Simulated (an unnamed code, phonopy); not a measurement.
## LiCl: optical frequency at Gamma without the LO-TO term against V/V0, fitted and tested on a withheld row

The database entry behind the starting cell differs from later determinations by our own check (0.1 to 0.3 % short, probably kX units), so it need not match the best structure at ambient conditions.

System: LiCl, 1 Li and 1 Cl in the cell, space group Fm-3m. Cell as run: a = 3.510, b = 3.510, c = 3.510 Å, angles 60.0, 60.0, 60.0°, 2 atoms. From the study “LiCl (Fm-3m): a volume series of phonon spectra”.

Method: DFT LDA, scalar-relativistic, plane waves, PAW (unnamed code). Settings shared by all rows: cutoff 420 eV.

The table, with one value held back:

```csv
V/V0,optical frequency at Gamma without the LO-TO term (cm⁻¹)
0.97,249.14
0.985,238.63
1,228.27
1.015,218.04
1.03,207.91
1.05,?
```

Choose a law, fit it, and give the withheld optical frequency at Gamma without the LO-TO term (V/V0 = 1.05).

**Law.** A mode with a constant Grüneisen parameter γ obeys ln ω = const − γ ln V, a straight line in u = ln(V/1.015). In symbols, ln ω = c0 + c1 u, with optical frequency at Gamma without the LO-TO term in cm⁻¹.

**Fit.** Least squares on 5 rows: the means are -0.0151138 for u and 5.42904 for ln ω; the sums about the means are Sxx = 0.00225132 and Sxy = -0.00678055. So c1 = Sxy/Sxx = -3.0118 and c0 = 5.42904 − c1 × (-0.0151138) = 5.3835.

| V/V0 | u | ln ω | computed | fit | computed − fit |
| --- | --- | --- | --- | --- | --- |
| 0.97 | -0.045348 | 5.5180 | 249.14 | 249.655 | -0.515 |
| 0.985 | -0.030002 | 5.4749 | 238.63 | 238.379 | 0.251 |
| 1 | -0.014889 | 5.4305 | 228.27 | 227.771 | 0.499 |
| 1.015 | 0 | 5.3847 | 218.04 | 217.783 | 0.257 |
| 1.03 | 0.01467 | 5.3371 | 207.91 | 208.370 | -0.460 |

The slope gives γ = −c1 = 3.01: the frequency falls as the cell expands.

**Prediction.** At V/V0 = 1.05, u = 0.033902, the fit gives ln ω = 5.2814, so the law predicts 196.644 cm⁻¹. The computed value is 194.52 cm⁻¹, 2.124 below the prediction (1.1 % of it). The row lies beyond the fitted rows, so this is an extrapolation.

So the prediction fails: the law follows the fitted rows but not this one.

Measured cost of this study's runs, whether or not they are used above (unnamed code, LDA, LiCl, 2 atoms, cutoff 420 eV), all on 4 threads of Arm Neoverse V1, shared host:

| run | k-mesh | q-mesh | runs | wall time |
| --- | --- | --- | --- | --- |
| SCF | 6×6×6 | – | 1 | 0.28 s |
| cell relaxation | 8×8×8 | – | 3 | 0.56 to 1.3 s each |
| DFPT phonons | 8×8×8 | 4×4×4 | 6 | 24 to 26 s each |
| SCF | 8×8×8 | – | 5 | 0.32 to 0.38 s each |

[Logs are printed without paths, hosts, clocks, repeated set-up lines and the standing remarks that a program may print on its own settings, such as how far it seeks lower states.]

[Hosts, paths, dates, database ids (printed as entryN), source tags and the programs' standing remarks are cut or masked in the printed files.]

[A step with changed settings may run another functional than the one named; its input shows which.]
